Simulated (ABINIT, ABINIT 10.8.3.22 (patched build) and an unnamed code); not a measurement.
# SiC (F-43m): Bethe-Salpeter spectra with ABINIT

Aim: follow the lowest exciton of SiC (F-43m) as the mesh is refined.

Method: PBE and many-body steps on it, plane waves, in ABINIT 10.8.3.22 (patched build) and the unnamed code.

Report form: the programs' logs are mostly left out.

## 1. Set-up

It takes space group F-43m (No. 216, cubic). The conventional cell has a = 4.358 Å, b = 4.358 Å, c = 4.358 Å, α = 90.00°, β = 90.00°, γ = 90.00°. Si has 4 C at 1.89 Å nearest. Nearest to C lie 4 Si at 1.89 Å. Farther neighbours are not listed.

The cell and positions come from the Crystallography Open Database and are kept as given unless a step says otherwise.

## 2. Empty states on the mesh, 6×6×6 mesh, 26 bands

This step: ABINIT 10.8.3.22 (patched build); DFT, PBE, plane waves, norm-conserving pseudopotentials.

The sums over transitions need many empty states on a uniform mesh; this step solves for them.

The input, run.abi:

```
acell 3*1.0 Angstrom
rprim 
  -0.000000000000 2.179000000000 2.179000000000
  2.179000000000 -0.000000000000 2.179000000000
  2.179000000000 2.179000000000 -0.000000000000
ntypat 2
znucl 14 6
natom 2
typat 1 2
xred 
  0.000000000000 0.000000000000 0.000000000000
  0.250000000000 0.250000000000 0.250000000000
pp_dirpath "pseudos"
pseudos "Si.upf, C.upf"
ecut 37
ngkpt 6 6 6
nshiftk 1
shiftk 0 0 0
kptopt 1
chksymbreak 0
iscf -2
irdden 1
istwfk *1
nband 26
nbdbuf 4
tolwfr 1e-09
nstep 60
prtvol 0
indata_prefix "in"
outdata_prefix "out"
tmpdata_prefix "tmp"
```

On the command line:

```sh
$ abinit run.abi > log
```

Hardware: 1 MPI rank of Arm Neoverse V2, shared host.

Numbers from this step:

| Property | Result |
| --- | --- |
| gap | 1.361 eV |
| k of the valence top | 0, 0, 0 |
| k of the conduction bottom | 0.5, 0.5, 0 |
| least direct gap | 4.553 eV |
| k points computed | 16 |
| lowest point of the top converged band, above the valence top | 36.93 eV |

On this mesh the gap is 1.361 eV.

The density comes from a self-consistent run that is not shown.

## 3. Screening, 6×6×6 mesh, 22 bands, screening to 119.7 eV

The RPA dielectric matrix is built and inverted for each q.

This step: RPA screening on PBE, plane waves, norm-conserving pseudopotentials.

Edit run.abi of step 2 so:

```diff
@@ -20,10 +20,11 @@
 chksymbreak 0
-iscf -2
-irdden 1
 istwfk *1
-nband 26
-nbdbuf 4
-tolwfr 1e-09
-nstep 60
-prtvol 0
+occopt 1
+irdwfk 1
+optdriver 3
+nband 22
+ecuteps 4.4
+inclvkb 2
+awtr 1
+symchi 1
 indata_prefix "in"
```

On the command line:

```sh
$ abinit run.abi > log
```

Numbers from this step:

```yaml
eps_infinity_with_local_fields_on_this_mesh_along_the_program_s_q_direction: 7.085
the_same_without_local_fields: 7.735
plasma_frequency: 23.09 eV
plane_waves_in_the_screening_matrix: 59
```

Local fields lower ε∞ by 8 %.

## 4. Self-energy, 6×6×6 mesh, 22 bands, screening to 119.7 eV

The self-energy is evaluated for the states that the input lists, and the levels follow from it, in one-shot runs by the linearised quasiparticle equation.

This step: G0W0 on PBE, plane waves, norm-conserving pseudopotentials.

Edit run.abi of step 3 so:

```diff
@@ -23,8 +23,17 @@
 irdwfk 1
-optdriver 3
+optdriver 4
 nband 22
+gwcalctyp 0
+ecutsigx 37
+symsigma 1
+nkptgw 2
+kptgw 
+  0.0000000000 0.0000000000 0.0000000000
+  0.5000000000 0.5000000000 0.0000000000
+bdgw 
+  2 8
+  3 6
 ecuteps 4.4
-inclvkb 2
-awtr 1
-symchi 1
+irdscr 1
+ppmodel 1
 indata_prefix "in"
```

On the command line:

```sh
$ abinit run.abi > log
```

Hardware: 1 MPI rank.

This step gave:

```yaml
g0w0_gap_on_the_points_computed: 1.890 eV
starting_gap_on_the_mesh: 1.361 eV
k_of_the_valence_top: 0, 0, 0
k_of_the_conduction_bottom: 0.5, 0.5, 0
least_direct_g0w0_gap_on_the_computed_points: 5.515 eV
```

The gap on the mesh goes from 1.36 eV to 1.89 eV, a correction of +0.53 eV.

The gap opens by 0.529 eV; the next steps shift the empty bands rigidly by 0.529 eV. The least direct G0W0 gap is 5.515 eV, so this shift leaves the direct transitions −0.43 eV off.

## 5. Excitons

Light makes an electron and a hole together. The Bethe-Salpeter equation adds their screened attraction and their exchange, in a window of bands around the gap.

This step: Bethe-Salpeter equation on PBE with a scissors shift, plane waves, norm-conserving pseudopotentials.

Edit run.abi of step 4 so:

```diff
@@ -23,17 +23,17 @@
 irdwfk 1
-optdriver 4
-nband 22
-gwcalctyp 0
-ecutsigx 37
-symsigma 1
-nkptgw 2
-kptgw 
-  0.0000000000 0.0000000000 0.0000000000
-  0.5000000000 0.5000000000 0.0000000000
-bdgw 
-  2 8
-  3 6
-ecuteps 4.4
+optdriver 99
+bs_calctype 1
+mbpt_sciss 0.529 eV
+bs_loband 2
+nband 6
+bs_exchange_term 1
+bs_coulomb_term 11
+bs_coupling 0
+bs_algorithm 1
+bs_freq_mesh 0 11 0.1 eV
+zcut 0.15 eV
+ecuteps 4
+ecutwfn 18.5
+inclvkb 2
 irdscr 1
-ppmodel 1
 indata_prefix "in"
```

On the command line:

```sh
$ abinit run.abi > log
```

Numbers from this step:

```yaml
direct_gap_of_the_transition_levels: 5.082 eV
transitions_in_the_window: 1296
first_strong_exciton_over_a_fiftieth_of_the_strongest_listed: 4.726 eV
lowest_state: 4.724 eV
binding_of_the_lowest_state_below_the_direct_gap: 0.3573 eV
coulomb_term_of_one_mesh_cell: 0.3504 eV
```

The binding is 1.0 times the screened Coulomb term of one mesh cell (0.35 eV), so it is not shown settled.

The lowest state lies at 4.724 eV, 0.357 eV under the direct gap.

Lines within 3 meV are set at the lowest of them, and the highest group, which the list may cut short, is left out. Exciton lines, with heights relative to the strongest:

```
position (eV)  lines merged  oscillator strength, relative
        4.724             3                             13
        4.731             1                             19
        4.735             2                             19
        5.405             3                            8.5
        5.415             3                            100
        5.432             3                            2.3
```

The ε₂ has structure finer than the step of the table below, so its rows give means over 0.25 eV, whole bins alone (the curve runs from 0 to 10.9 eV). Peaks (eV: height): BSE 5.700: 21.4, 6.600: 34.0; no electron-hole interaction 6.000: 17.1, 7.200: 37.5; Kohn-Sham, no shift 5.500: 18.0, 6.600: 37.6.

Mean over the three Cartesian directions of q; broadening 0.15 eV; transition window only. Limits: finite bands, cutoff and mesh; exciton not shown settled in the k mesh. Table of ε₂ by photon energy; means over each step:

| photon energy (eV) | BSE | no electron-hole interaction | Kohn-Sham, no shift |
| --- | --- | --- | --- |
| 0.25 | 0.0108 | 0.00781 | 0.00998 |
| 0.50 | 0.0217 | 0.0158 | 0.0202 |
| 0.75 | 0.0332 | 0.0240 | 0.0307 |
| 1.00 | 0.0454 | 0.0326 | 0.0420 |
| 1.25 | 0.0585 | 0.0418 | 0.0542 |
| 1.50 | 0.0731 | 0.0518 | 0.0676 |
| 1.75 | 0.0896 | 0.0629 | 0.0828 |
| 2.00 | 0.109 | 0.0753 | 0.100 |
| 2.25 | 0.131 | 0.0894 | 0.121 |
| 2.50 | 0.158 | 0.106 | 0.146 |
| 2.75 | 0.191 | 0.125 | 0.176 |
| 3.00 | 0.234 | 0.149 | 0.216 |
| 3.25 | 0.290 | 0.178 | 0.268 |
| 3.50 | 0.369 | 0.216 | 0.344 |
| 3.75 | 0.487 | 0.267 | 0.464 |
| 4.00 | 0.689 | 0.339 | 0.699 |
| 4.25 | 1.12 | 0.451 | 1.39 |
| 4.50 | 2.68 | 0.664 | 3.39 |
| 4.75 | 5.29 | 1.25 | 2.94 |
| 5.00 | 4.30 | 3.19 | 3.79 |
| 5.25 | 8.91 | 3.08 | 9.17 |
| 5.50 | 17.1 | 3.46 | 15.1 |
| 5.75 | 17.4 | 8.38 | 9.70 |
| 6.00 | 13.0 | 14.9 | 10.8 |
| 6.25 | 19.7 | 10.3 | 11.8 |
| 6.50 | 29.3 | 10.6 | 27.3 |
| 6.75 | 24.5 | 11.3 | 30.4 |
| 7.00 | 13.3 | 24.9 | 14.0 |
| 7.25 | 6.77 | 31.9 | 8.65 |
| 7.50 | 6.07 | 15.5 | 8.24 |
| 7.75 | 6.12 | 8.71 | 7.66 |
| 8.00 | 6.67 | 8.39 | 8.03 |
| 8.25 | 6.01 | 7.59 | 8.36 |
| 8.50 | 6.29 | 8.06 | 7.40 |
| 8.75 | 5.03 | 8.31 | 5.51 |
| 9.00 | 4.85 | 7.69 | 6.70 |
| 9.25 | 4.96 | 5.47 | 5.67 |
| 9.50 | 4.22 | 6.74 | 5.41 |
| 9.75 | 3.77 | 5.66 | 3.63 |
| 10.00 | 2.89 | 5.58 | 2.72 |
| 10.25 | 2.39 | 3.81 | 2.67 |
| 10.50 | 2.44 | 2.77 | 3.71 |
| 10.75 | 3.38 | 2.67 | 4.04 |

## 6. Triplet (no exchange term)

Edit run.abi of step 5 so:

```diff
@@ -28,3 +28,3 @@
 nband 6
-bs_exchange_term 1
+bs_exchange_term 0
 bs_coulomb_term 11
@@ -32,3 +32,3 @@
 bs_algorithm 1
-bs_freq_mesh 0 11 0.1 eV
+bs_freq_mesh 0 9 0.05 eV
 zcut 0.15 eV
```

On the command line:

```sh
$ abinit run.abi > log
```

The lowest triplet lies at 4.716 eV; without spin-orbit coupling triplets are dark, so no spectrum is read.

## 7. Beyond Tamm-Dancoff

Edit run.abi of step 6 so:

```diff
@@ -26,7 +26,7 @@
 mbpt_sciss 0.529 eV
-bs_loband 2
+bs_loband 3
 nband 6
-bs_exchange_term 0
+bs_exchange_term 1
 bs_coulomb_term 11
-bs_coupling 0
+bs_coupling 1
 bs_algorithm 1
```

On the command line:

```sh
$ abinit run.abi > log
```

This step gave:

- direct gap of the transition levels: 5.082 eV
- transitions in the window: 864
- lowest state: 4.72 eV
- binding of the lowest state below the direct gap: 0.3616 eV
- Coulomb term of one mesh cell: 0.3504 eV

The binding is 1.0 times the screened Coulomb term of one mesh cell (0.35 eV), so it is not shown settled.

The lowest state lies at 4.720 eV, 0.362 eV under the direct gap.

## 8. RPA with local fields (no direct term)

Edit run.abi of step 7 so:

```diff
@@ -26,9 +26,9 @@
 mbpt_sciss 0.529 eV
-bs_loband 3
+bs_loband 2
 nband 6
 bs_exchange_term 1
-bs_coulomb_term 11
-bs_coupling 1
-bs_algorithm 1
-bs_freq_mesh 0 9 0.05 eV
+bs_coulomb_term 0
+bs_coupling 0
+bs_algorithm 2
+bs_freq_mesh 0 11 0.1 eV
 zcut 0.15 eV
@@ -38,2 +38,4 @@
 irdscr 1
+bs_haydock_niter 300
+bs_haydock_tol -0.02 0
 indata_prefix "in"
```

On the command line:

```sh
$ abinit run.abi > log
```

Numbers from this step:

- direct gap of the transition levels: 5.082 eV
- transitions in the window: 1296

Mean over the three Cartesian directions of q; broadening 0.15 eV; transition window only. Limits: finite bands, cutoff and mesh. Table of ε₂ by photon energy; read off at these points:

```
photon energy (eV)      BSE  no electron-hole interaction  Kohn-Sham, no shift
              0.00        0                             0                    0
              0.30  0.00867                       0.00937               0.0120
              0.60   0.0176                        0.0190               0.0243
              0.90   0.0268                        0.0290               0.0373
              1.20   0.0367                        0.0398               0.0516
              1.50   0.0477                        0.0518               0.0675
              1.80   0.0599                        0.0651               0.0859
              2.10   0.0739                        0.0805                0.108
              2.40   0.0904                        0.0988                0.135
              2.70    0.110                         0.121                0.169
              2.90    0.126                         0.139                0.198
              3.20    0.155                         0.171                0.255
              3.50    0.194                         0.215                0.341
              3.80    0.249                         0.277                0.490
              4.10    0.332                         0.374                0.831
              4.40    0.481                         0.548                 2.39
              4.70    0.857                         0.996                 2.98
              5.00     2.86                          3.42                 3.38
              5.30     2.23                          2.57                 10.4
              5.60     3.51                          4.41                 14.4
              5.90     9.78                          12.1                 9.53
              6.10     15.2                          16.2                 10.8
              6.20     10.1                          10.5                 10.0
              6.50    10.00                          11.6                 28.0
              6.80     8.70                          10.9                 26.9
              7.10     27.7                          35.6                 9.21
              7.20     35.4                          37.5                 8.12
              7.40     26.3                          21.9                 8.97
              7.70     8.92                          8.22                 7.16
              8.00     8.43                          8.50                 7.95
              8.20     7.08                          7.17                 8.49
              8.50     8.17                          8.15                 7.94
              8.80     8.43                          8.62                 5.39
              9.10     7.71                          6.50                 5.91
              9.40     6.46                          6.52                 6.19
              9.70     5.61                          5.19                 3.79
             10.00     6.41                          5.69                 2.56
             10.30     4.34                          3.39                 2.51
             10.60     3.32                          2.59                 4.74
             10.90     2.93                          2.56                 4.47
```

## 9. Dielectric constant by perturbation theory

This step: unnamed code; DFT, PBE, linear response to an electric field, plane waves, PAW.

ε∞ sets how strongly the crystal screens. Perturbation theory gives it with local fields and without a sum over empty bands.

The input, input.yaml:

```yaml
crystal:
  lattice:
    - [0.0, 2.179, 2.179]
    - [2.179, 0.0, 2.179]
    - [2.179, 2.179, 0.0]
  atoms:
    - { symbol: Si, position: [0.0, 0.0, 0.0] }
    - { symbol: C, position: [0.25, 0.25, 0.25] }
kpoints:
  mp_grid: { grid: [8, 8, 8] }
hamiltonian:
  xc: pbe
scf:
  occupations: { method: fixed }
dielectric: {}
```

On the command line:

```sh
$ dft run input.yaml --threads 1 --pin off --max-ram 1382MiB --backend cpu --events-out ev --progress --plain --runs-dir out
```

The job ended after 11 s (1 thread; peak memory 0.34 GiB).

The field response gives a mean ε∞ of 6.96, which the model screening below takes as its input.

## 10. Model screening

This step: ABINIT 10.8.3.22 (patched build); Bethe-Salpeter equation on PBE with a scissors shift, plane waves, norm-conserving pseudopotentials.

Edit run.abi of step 8 so:

```diff
@@ -29,3 +29,3 @@
 bs_exchange_term 1
-bs_coulomb_term 0
+bs_coulomb_term 21
 bs_coupling 0
@@ -37,3 +37,4 @@
 inclvkb 2
-irdscr 1
+mdf_epsinf 6.96
+irdden 1
 bs_haydock_niter 300
```

On the command line:

```sh
$ abinit run.abi > log
```

Hardware: 1 MPI rank.

This step gave:

```yaml
direct_gap_of_the_transition_levels: 5.082 eV
transitions_in_the_window: 1296
coulomb_term_of_one_mesh_cell: 0.3567 eV
```

## 11. Empty states on the mesh, 8×8×8 mesh, 18 bands

This step: DFT, PBE, plane waves, norm-conserving pseudopotentials.

The input, run.abi:

```
acell 3*1.0 Angstrom
rprim 
  -0.000000000000 2.179000000000 2.179000000000
  2.179000000000 -0.000000000000 2.179000000000
  2.179000000000 2.179000000000 -0.000000000000
ntypat 2
znucl 14 6
natom 2
typat 1 2
xred 
  0.000000000000 0.000000000000 0.000000000000
  0.250000000000 0.250000000000 0.250000000000
pp_dirpath "pseudos"
pseudos "Si.upf, C.upf"
ecut 37
ngkpt 8 8 8
nshiftk 1
shiftk 0.11 0.21 0.31
kptopt 3
chksymbreak 0
iscf -2
irdden 1
istwfk *1
nband 18
nbdbuf 4
tolwfr 1e-09
nstep 60
prtvol 0
indata_prefix "in"
outdata_prefix "out"
tmpdata_prefix "tmp"
```

On the command line:

```sh
$ abinit run.abi > log
```

This step gave:

```
gap                                                           : 1.428 eV
k of the valence top                                          : 0.0138, 0.0263, 0.0388
k of the conduction bottom                                    : 0.0138, -0.4737, -0.4612
least direct gap                                              : 4.605 eV
k points computed                                             : 512
lowest point of the top converged band, above the valence top : 17.61 eV
```

On this mesh the gap is 1.428 eV.

(Continued in part 2 of 2.)

[Paths, hosts, dates, memory and timing lines, banners, echoed tables and standing remarks are left out of the program output.]

[Logs are printed without paths, hosts, clocks, repeated set-up lines and the standing remarks that a program may print on its own settings, such as how far it seeks lower states.]

[Runs of the session that timed out or met a known fault of the program may be left out.]

[Hosts, paths, dates, database ids (printed as entryN), source tags and the programs' standing remarks are cut or masked in the printed files.]

[G0W0 gaps are taken among the corrected bands and points alone; a level outside them can change the order at an edge.]

[Where the unnamed code stands beside ABINIT at settings called matched, ABINIT's density can come from a denser mesh and the files from another edition; pairs whose starting gaps differed by over 0.03 eV were left out, so agreement reads better than it is.]
